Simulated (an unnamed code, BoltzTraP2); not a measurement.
**Band extrema and thermoelectric coefficients of CdTe**

Wanted: the gap, valleys, effective masses and constant-relaxation-time transport of CdTe.

Program: the unnamed code. Level of theory: DFT PBEsol, scalar-relativistic, plane waves, PAW. Results are calculated unless marked as measured.

The database entry behind the starting cell differs from later determinations by our own check (an axis about 1.1 % short against later determinations), so it need not match the best structure at ambient conditions.

## Step 1: The structure

The structure is cubic, space group F-43m (No. 216). The conventional cell has a = 6.410 Å, b = 6.410 Å, c = 6.410 Å, α = 90.00°, β = 90.00°, γ = 90.00°. Nearest to Cd lie 4 Te at 2.78 Å. Te has 4 Cd at 2.78 Å nearest. Farther neighbours and most contacts between anions are not listed.

## Step 2: A first look on a coarse mesh

A cheap first run: it tells metal from semiconductor and sets the mesh and the occupations of what follows.

Contents of input.yaml:

```yaml
crystal:
  lattice:
    - [0.0, 3.205, 3.205]
    - [3.205, 0.0, 3.205]
    - [3.205, 3.205, 0.0]
  atoms:
    - { symbol: Cd, position: [0.0, 0.0, 0.0] }
    - { symbol: Te, position: [0.75, 0.75, 0.75] }
kpoints:
  mp_grid: { grid: [6, 6, 6] }
hamiltonian:
  xc: pbesol
scf:
  occupations: { method: gaussian, width: 0.05 }
output:
  forces: true
  stress: true
  eigenvalues: true
```

Command:

```sh
$ dft run input.yaml --threads 4 --pin off --max-ram 9216MiB --backend cpu --events-out ev --progress --plain --runs-dir out
```

Numbers of over 12 decimals in the logs are rounded to 6 here.

What it wrote:

```text
Engine: dft, x86_64-unknown-linux-gnu
Pseudopotentials: kind: paw
Pseudopotential: Cd, paw, valence charge 20, recommended cutoff 420 eV (normal), Cd.paw
Pseudopotential: Te, paw, valence charge 16, recommended cutoff 420 eV (normal), Te.paw
Functional definition: PBEsol
  exchange = pbesol_x
  correlation = pbesol_c
Crystal: 2 atoms, lattice volume = 65.844 Å³
Basis set: ecut = 420 eV, 1243 PW (Γ), exchange–correlation on 64×64×64 points (8 copies of the dense FFT grid, shifted against one another)
Bands: 22, of which v1, the nominal top of the filled ones, is band 18 counted from 1 (17 counted from 0)
Symmetry: 24 space group operations
Space group: F-43m (ITA 216), of the structure as read, at distance tolerance 4.0e-5 Å
k-points: 16 of 216 (time reversal used)
Non-local potential: Cd, projectors of the file, l = 0: 3, l = 1: 2, l = 2: 2, l = 3: 1
Non-local potential: Te, projectors of the file, l = 0: 2, l = 1: 2, l = 2: 2, l = 3: 2
PAW form: soft (Blöchl's): semilocal exchange-correlation on the pseudo side does not see the compensation charge
PAW frozen core: Cd, regenerated for the run's functional, and the local potential with it (the file was generated under x = pbe(κ = 0.804, μ = 0.219515), c = pbe(β = 0.066725))
PAW frozen core: Te, regenerated for the run's functional, and the local potential with it (the file was generated under x = pbe(κ = 0.804, μ = 0.219515), c = pbe(β = 0.066725))
PAW one-centre angular grid: Cd, 590 points (default); XC on 64 Gauss nodes
PAW one-centre angular grid: Te, 590 points (default); XC on 64 Gauss nodes
Initial density: superposition of atomic densities (neutral atoms: chi_scale 0, normalization atom), corrected by the library's trained network
Initial wavefunctions: pseudopotential atomic-orbital guess
Functional: x = pbesol(κ = 0.804, μ = 0.123457), c = pbesol(β = 0.046)
SCF iter   1: F=—  HF=-15086.328239 eV  |F-HF|=—  |Δ(HF+E_count)|=         —  Δρ=3.80e-3  dr2=1.19e-2  ethr=1.77e-3  ⟨swp⟩=6.1  Hψ=1672  notcnv=0
preconditioner: auto → none  [insulator: Δε(μ)=0.730 eV  Ē_g=11.431 eV  σ=0.050 eV  W_gap=1.00  n_scr=14 (ndim 8)  ℏωp=19.4 eV  f_vac=0.179  D(μ)=0.00/eV (n_scr^D=0)  ε∞_Penn≈3.9]
SCF iter   2: F=—  HF=-15086.324362 eV  |F-HF|=—  |Δ(HF+E_count)|=   3.88e-3  Δρ=9.10e-4  dr2=3.05e-4  ethr=3.31e-5  ⟨swp⟩=2.9  Hψ=816  notcnv=0
SCF iter   3: F=—  HF=-15086.324518 eV  |F-HF|=—  |Δ(HF+E_count)|=   1.57e-4  Δρ=4.29e-4  dr2=7.75e-5  ethr=8.48e-7  ⟨swp⟩=2.1  Hψ=481  notcnv=0
SCF iter   4: F=—  HF=-15086.324582 eV  |F-HF|=—  |Δ(HF+E_count)|=   6.40e-5  Δρ=1.94e-4  dr2=2.49e-5  ethr=2.15e-7  ⟨swp⟩=2.4  Hψ=547  notcnv=0
SCF iter   5: F=—  HF=-15086.324578 eV  |F-HF|=—  |Δ(HF+E_count)|=   4.51e-6  Δρ=2.22e-5  dr2=2.05e-7  ethr=6.93e-8  ⟨swp⟩=2.0  Hψ=482  notcnv=0
SCF iter   6: F=-15086.324578 eV  HF=-15086.324578 eV  |F-HF|=6.38e-9  |Δ(HF+E_count)|=   2.51e-7  Δρ=5.08e-6  dr2=1.07e-8  ethr=2.78e-10  ⟨swp⟩=6.9  Hψ=1574  notcnv=0
SCF 1 converged in 6 iterations: F = -15086.324578 eV  dr2 = 1.07e-8
  greatest PAW one-centre occupation: 1.000 electrons in one spin orbital (limit 2), on the Cd atom at site 0 (counted from 0), in its partial waves of l = 0
SCF converged after 6 iterations
Free energy (F): -15086.324578 eV
Harris-Foulkes:  -15086.324578 eV  (|F-HF|=6.38e-9)
Internal energy: -15086.324578 eV  (E = F + TS)
E sigma→0 (E₀):  -15086.324578 eV
Fermi energy:    8.180574 eV
--- Per-component energies (eV) ---
  E_band       = -779.728062
  E_kinetic    = 686.538444
  E_local      = -5350.256853  (includes V_loc(G=0)·N_el)
  E_nonlocal   = -271.220671
  E_hartree    = 2700.532513
  E_xc         = -299.075469
  E_vxc        = -325.576051  (∫ρ·V_xc dr)
  E_paw        = -8598.813807  (= ΣΔE_a)
  E_vpaw       = -920.283521  (= ΣTr[D̂ρ^β])
  E_aug_tail   = -0.000209  (compensation charges beyond the density's cutoff)
  E_ewald      = -3954.745301
  E_core_change = 0.716775  (= ΣΔE_core)
  E_smearing   = -0.000000  (= −TS)
  E_closure    = -0.000000  (closes the sum)
  Σ components = -15086.324578   (vs F -15086.324578, Δ=0.00e0)
--- Forces (eV/Å), atoms counted from 1 ---
  atom   1  Cd    -0.00000000     0.00000000     0.00000000
  atom   2  Te     0.00000000    -0.00000000    -0.00000000
  max |Σ_I F_I| component: 1.67e-16 eV/Å
--- Stress (GPa, compression-positive) ---
        1.686963      -0.000000       0.000000
       -0.000000       1.686963       0.000000
       -0.000000       0.000000       1.686963
  P = ⅓ Tr σ = 1.6870 GPa (16.870 kbar)
--- Band table (eV; the first three rows and the last of 16) ---
  k-point 0: bands = [... 14 lower, -0.2809, 7.8010, 7.8010, 7.8010, 8.5565, 12.3419, 12.3419, 12.3419]
  k-point 1: bands = [... 14 lower, -0.2824, 5.9874, 7.5544, 7.5544, 9.6559, 12.4648, 12.6975, 12.6976]
  k-point 2: bands = [... 14 lower, -0.1898, 4.0491, 7.1458, 7.1458, 9.6854, 12.9839, 12.9839, 14.0343]
  k-point 15: bands = [... 14 lower, 0.3099, 3.3860, 5.4353, 5.5168, 11.4642, 11.5204, 14.4804, 14.7571]
```

Elapsed: 1.6 s, on 4 threads of Intel Xeon Platinum 8559C (Emerald Rapids), shared host; peak memory 0.41 GiB.

The column dr2 measures how far the density is from self-consistency, as an energy; F and HF (Harris–Foulkes) agree once it is small.

This step gave:

```yaml
free_energy: -15086.3246 eV
pressure: 1.687 GPa
energy_per_atom: -7543.1623 eV
volume_per_atom: 32.92 Å³
vbm_k: 0, 0, 0
cbm_k: 0, 0, 0
gap_on_the_ground_state_mesh: 0.7555 eV
direct_gap_on_the_ground_state_mesh: 0.7555 eV
```

The cell starts compressed (1.7 GPa), and the mesh shows a gap of 0.76 eV.

## Step 3: The cell as tabulated

The cell keeps its given size, so that the results do not carry the functional's error in volume. Symmetry or small forces leave the ions in place.

input.yaml, the sections that differ from step 2:

```yaml
kpoints:
  mp_grid: { grid: [8, 8, 8] }
scf:
  occupations: { method: gaussian, width: 0.02 }
output:
  forces: true
  stress: true
  eigenvalues: true
  populations: true
  write_density: true
  write_potential: true
  elf: true
  volumetric_format: npy
# crystal, hamiltonian: as in step 2
```

What it wrote:

```text
[...]
Crystal: 2 atoms, lattice volume = 65.844 Å³
Basis set: ecut = 420 eV, 1243 PW (Γ), exchange–correlation on 64×64×64 points (8 copies of the dense FFT grid, shifted against one another)
Bands: 22, of which v1, the nominal top of the filled ones, is band 18 counted from 1 (17 counted from 0)
Symmetry: 24 space group operations
[...]
k-points: 29 of 512 (time reversal used)
[...]
SCF iter   1: F=—  HF=-15086.334647 eV  |F-HF|=—  |Δ(HF+E_count)|=         —  Δρ=3.90e-3  dr2=1.28e-2  ethr=1.77e-3  ⟨swp⟩=6.3  Hψ=3050  notcnv=0
[...]
SCF iter   7: F=-15086.330741 eV  HF=-15086.330741 eV  |F-HF|=1.52e-8  |Δ(HF+E_count)|=   8.93e-8  Δρ=5.48e-6  dr2=1.06e-8  ethr=2.78e-10  ⟨swp⟩=8.0  Hψ=3741  notcnv=0
SCF 1 converged in 7 iterations: F = -15086.330741 eV  dr2 = 1.06e-8
[...]
SCF converged after 7 iterations
Free energy (F): -15086.330741 eV
[...]
Internal energy: -15086.330741 eV  (E = F + TS)
E sigma→0 (E₀):  -15086.330741 eV
Fermi energy:    8.176344 eV
[...]
--- Stress (GPa, compression-positive) ---
        1.665673      -0.000000       0.000000
        0.000000       1.665673       0.000000
       -0.000000       0.000000       1.665673
  P = ⅓ Tr σ = 1.6657 GPa (16.657 kbar)
--- Band table (eV; the first three rows and the last of 29) ---
  k-point 0: bands = [... 14 lower, -0.2800, 7.7974, 7.7974, 7.7974, 8.5547, 12.3410, 12.3410, 12.3410]
  k-point 1: bands = [... 14 lower, -0.2811, 6.5206, 7.6485, 7.6485, 9.4515, 12.3173, 12.5643, 12.5643]
  k-point 2: bands = [... 14 lower, -0.2808, 4.9502, 7.3356, 7.3356, 9.7610, 12.9139, 12.9139, 13.1290]
  k-point 28: bands = [... 14 lower, 0.3328, 3.4188, 5.3167, 5.4290, 12.1341, 12.3799, 13.3227, 13.9971]
--- Löwdin populations: 2 sites ---
  site symbol       q [e]
     0     Cd     18.8536
     1     Te     16.9189
  spilling = 0.006317 (of n_electrons = 36.000000)
```

Run time: 1 s. Hardware: 4 threads; peak memory 0.43 GiB.

This step gave:

```
free energy                         : -15086.3307 eV
pressure                            : 1.666 GPa
energy per atom                     : -7543.1654 eV
gap on the ground-state mesh        : 0.7573 eV
direct gap on the ground-state mesh : 0.7573 eV
```

Electrostatic potential energy in the ac plane of a cell with a along [110], b along [-110] and c along [001] of the cube at fractional y = 0.000, with atoms of Cd and Te within 0.2 Å of it. With pseudopotentials it is smooth inside the atoms' cores, unlike the true potential.

Ten even steps from '_' (-19 eV) to '@' (29 eV), each cell a mean:
```
____::==++******++==..________--++********++--____
__..--++**********++--..____::==++********++==::__
--==++************++++==----==++************++==--
++++******************++++++++****************++++
**************************************************
**************************************************
**************************************************
**************************************************
**********++++++********************++++**********
******++++==--==++++************++==----==++******
******++::::::::--++**********++==::::::::==++****
****++--::##@@##::==++********++::==@@%%==::++****
****++----@@@@@@----++******++==::##@@@@**::==++**
++++++--::##@@##::--++++++++++==::==@@@@==::==++++
::--====::::--::::====::::::--==--::::::::====--::
____::==++==--==++==::______..==++==----==++==..__
____..==++++++++++==..________--++++++++++++--____
```
Columns run along a (9.1 Å; values clipped at the 3rd and 97th percentile), rows up along c (6.4 Å), edges of the conventional cell, whose origin can differ from the input's. Atoms in or near the plane, at fractional coordinates: Cd at (0.50, 0.00), Cd at (0.00, 0.00), Te at (0.75, 0.25), Te at (0.25, 0.25).

ELF in the ac plane of a cell with a along [110], b along [-110] and c along [001] of the cube at fractional y = 0.000, with atoms of Cd and Te within 0.2 Å of it. It is the smooth field of the valence electrons, not physical close to the nuclei.

Ten even steps from '0' (0.01) to '9' (0.83), each cell a mean:
```
8632223222468752223322257
5422100012345532110011235
2221000001222221100001122
1110000000111111000000111
1100000000011100000000001
0000000000000000000000000
0000000000000000000000000
0000123210000000123321000
0002466642000001356653100
0035777775200014677776410
0157654567510036654466630
0266520256620147631136741
1366400047631257520026752
2257520257522236631136632
3236654576323324764467423
6523676763356632577775246
9732466642479852356653258
```
Columns run along a (9.1 Å), rows up along c (6.4 Å), edges of the conventional cell, whose origin can differ from the input's. Atoms in or near the plane, at fractional coordinates: Cd at (0.50, 0.00), Cd at (0.00, 0.00), Te at (0.75, 0.25), Te at (0.25, 0.25).

Valence density in the ac plane of a cell with a along [110], b along [-110] and c along [001] of the cube at fractional y = 0.000, with atoms of Cd and Te within 0.2 Å of it. It is the smooth field of the valence electrons, not physical close to the nuclei.

Values in e/Å³, 9 rows by 16 columns, each cell a mean:
```
10  2  0  0  0  0  1  7 10  2  0  0  0  0  1  7
 0  0  0  0  0  0  0  0  0  0  0  0  0  0  0  0
 0  0  0  0  0  0  0  0  0  0  0  0  0  0  0  0
 0  0  0  0  0  0  0  0  0  0  0  0  0  0  0  0
 0  0  0  0  0  0  0  0  0  0  0  0  0  0  0  0
 0  0  0  1  2  0  0  0  0  0  0  1  2  0  0  0
 0  0  1  8 11  2  0  0  0  0  1  8 11  2  0  0
 1  0  1  3  4  1  0  1  1  0  1  3  4  1  0  1
14  2  0  0  0  0  1 10 14  2  0  0  0  0  1 10
```
Columns run along a (9.1 Å), rows up along c (6.4 Å), edges of the conventional cell, whose origin can differ from the input's. Atoms in or near the plane, at fractional coordinates: Cd at (0.50, 0.00), Cd at (0.00, 0.00), Te at (0.75, 0.25), Te at (0.25, 0.25).

## Step 4: Band mesh and path

Transport needs the bands over the whole zone. They are solved at fixed density on 18×18×18 points, with empty bands.

input.yaml, the sections that differ from step 3:

```yaml
kpoints:
  mp_grid: { grid: [8, 8, 8] }
  band_path:
    path:
      - [[0.0, 0.0, 0.0], [-0.5, -0.5, 0.0], [-0.375, -0.375, 0.25]]
      - [[-0.375, 0.0, 0.375], [0.0, 0.0, 0.0], [0.0, 0.0, 0.5], [-0.5, -0.25, 0.25], [-0.5, -0.5, 0.0]]
    npoints: 8
scf:
  occupations: { method: gaussian, width: 0.01 }
  n_extra_bands: 8
output:
  eigenvalues: true
  boltztrap: { nscf_kmesh: [18, 18, 18] }
checkpoint:
  read: start.run
  write: ck
  compress: false
  write_wavefunctions: false
  write_every: 100000
# crystal, hamiltonian: as in step 3
```

What it wrote:

```text
Warning: checkpoint.read: basis.xc_grid differs: saved 2, current 1 (points along each axis for each point of the dense box; where the key is left out runs that use forces, runs that use the stress, dielectric runs by a finite field, finite-displacement phonons, runs of phonons.displacement_patterns under a GGA or a meta-GGA, phonons by method: dfpt, dielectric runs by the response, runs on support functions, runs on [...]
[...]
Crystal: 2 atoms, lattice volume = 65.844 Å³
Basis set: ecut = 420 eV, 1243 PW (Γ)
Bands: 26, of which v1, the nominal top of the filled ones, is band 18 counted from 1 (17 counted from 0)
Symmetry: 24 space group operations
[...]
k-points: 29 of 512 (time reversal used)
[...]
iter 1 solved again at ethr=1.06e-7 eV; its pass at ethr=3.10e-3 eV (dr2=3.81e-5 eV) is discarded
SCF iter   1: F=—  HF=-15086.330744 eV  |F-HF|=—  |Δ(HF+E_count)|=         —  Δρ=5.45e-6  dr2=1.07e-8  ethr=1.06e-7  ⟨swp⟩=4.0  Hψ=5826  notcnv=0
eigensolver tolerance schedule: the retry pair's looser diagonalisation over-reported the residual by 3560.02 of it (diagonalisation noise at 0.14 of the residual, at the tolerance the schedule requests for it); recorded, not acted on — ethr = c·dr2/N_el stays at c = 1.0e-1
[...]
SCF iter   2: F=-15086.330744 eV  HF=-15086.330744 eV  |F-HF|=5.22e-10  |Δ(HF+E_count)|=   1.18e-7  Δρ=1.72e-6  dr2=1.34e-9  ethr=2.98e-11  ⟨swp⟩=5.7  Hψ=2810  notcnv=0
SCF 1 converged in 2 iterations: F = -15086.330744 eV  dr2 = 1.34e-9
[...]
NSCF: frozen V_eff on 50 k-points
[...]
SCF converged after 2 iterations
Free energy (F): -15086.330744 eV
[...]
Internal energy: -15086.330744 eV  (E = F + TS)
E sigma→0 (E₀):  -15086.330744 eV
Fermi energy:    8.176154 eV
[...]
--- Band table (eV; the first three rows and the last of 29) ---
  k-point 0: bands = [... 14 lower, -0.2800, 7.7975, 7.7975, 7.7975, 8.5547, 12.3411, 12.3411, 12.3411, ... 4 higher]
  k-point 1: bands = [... 14 lower, -0.2811, 6.5206, 7.6486, 7.6486, 9.4516, 12.3173, 12.5643, 12.5643, ... 4 higher]
  k-point 2: bands = [... 14 lower, -0.2808, 4.9502, 7.3357, 7.3357, 9.7611, 12.9139, 12.9139, 13.1290, ... 4 higher]
  k-point 28: bands = [... 14 lower, 0.3328, 3.4188, 5.3167, 5.4290, 12.1341, 12.3799, 13.3227, 13.9971, ... 4 higher]
```

It took 3.9 s on 4 threads; peak memory 0.5 GiB; 14 s of CPU time.

The electronic bands at the labelled points (eV, zero at the Fermi level of the run; v1 is the highest filled band, c1 the lowest empty one):

```
    point     v3     v2     v1    c1    c2    c3    c4
        Γ  -0.38  -0.38  -0.38  0.38  4.17  4.17  4.17
  halfway  -3.14  -1.55  -1.55  2.54  2.85  6.12  6.12
        X  -4.88  -2.37  -2.37  2.05  2.22  8.50  8.87
  halfway  -4.85  -2.69  -2.29  2.20  2.79  7.75  8.18
        U  -4.78  -3.12  -2.03  2.42  4.12  6.95  7.12
jump to K  -4.78  -3.12  -2.03  2.42  4.12  6.95  7.12
  halfway  -3.52  -1.99  -0.86  2.48  4.44  4.91  4.98
        Γ  -0.38  -0.38  -0.38  0.38  4.17  4.17  4.17
  halfway  -3.23  -0.84  -0.84  1.58  4.74  4.74  4.95
        L  -5.04  -1.21  -1.21  1.39  4.76  4.76  6.55
  halfway  -4.83  -2.58  -1.74  2.87  4.10  5.60  6.82
        W  -4.76  -2.86  -2.75  3.96  4.20  5.15  5.82
  halfway  -4.82  -2.62  -2.57  2.79  2.91  7.10  7.18
        X  -4.88  -2.37  -2.37  2.05  2.22  8.50  8.87
```

The electronic bands as a text plot (rows in eV, shown from -5.0 to 4.2 only):

```
    4.0 |++               +      ++++++++++           ++ +++
    3.6 |  ++            +                              +   +
    3.2 |    +          +                              +
    2.8 |     ++++     +    ++++                      +      +
    2.4 |    ++++++++ +  +++    +                    +        +++
    2.1 |         +++++++        ++                 +          ++
    1.7 |  ++                      ++      ++++   ++
    1.3 |                                ++    +++
    0.9 | +                          +  +
    0.5 |+                            ++
    0.1 |
   -0.2 |*                           ****
   -0.6 | ***                    *****   ***
   -1.0 | *  *                ***  ***  *   *****
   -1.4 |     **            **   **              *****
   -1.8 |  **   **         *       **    **         * *
   -2.2 |         *** *****     *                    * **
   -2.5 |    *       ***      **           *          *  * ******
   -2.9 |               *** **   **                    ******
   -3.3 |     **           *                *
   -3.7 |       **              *
   -4.1 |                     **             **
   -4.5 |         *         **                 *
   -4.8 |          *********                    *****************
         Γ           X  U|K            Γ         L        W     X
```

The path shows a direct gap of 0.76 eV (valence top at Γ, conduction bottom at Γ).

(Continued in part 2 of 3.)

[Launcher and loader lines and one remark on files are left out of these logs.]

[Logs are printed without paths, hosts, clocks, repeated set-up lines and the standing remarks that a program may print on its own settings, such as how far it seeks lower states.]

[Hosts, paths, dates, database ids (printed as entryN), source tags and the programs' standing remarks are cut or masked in the printed files.]
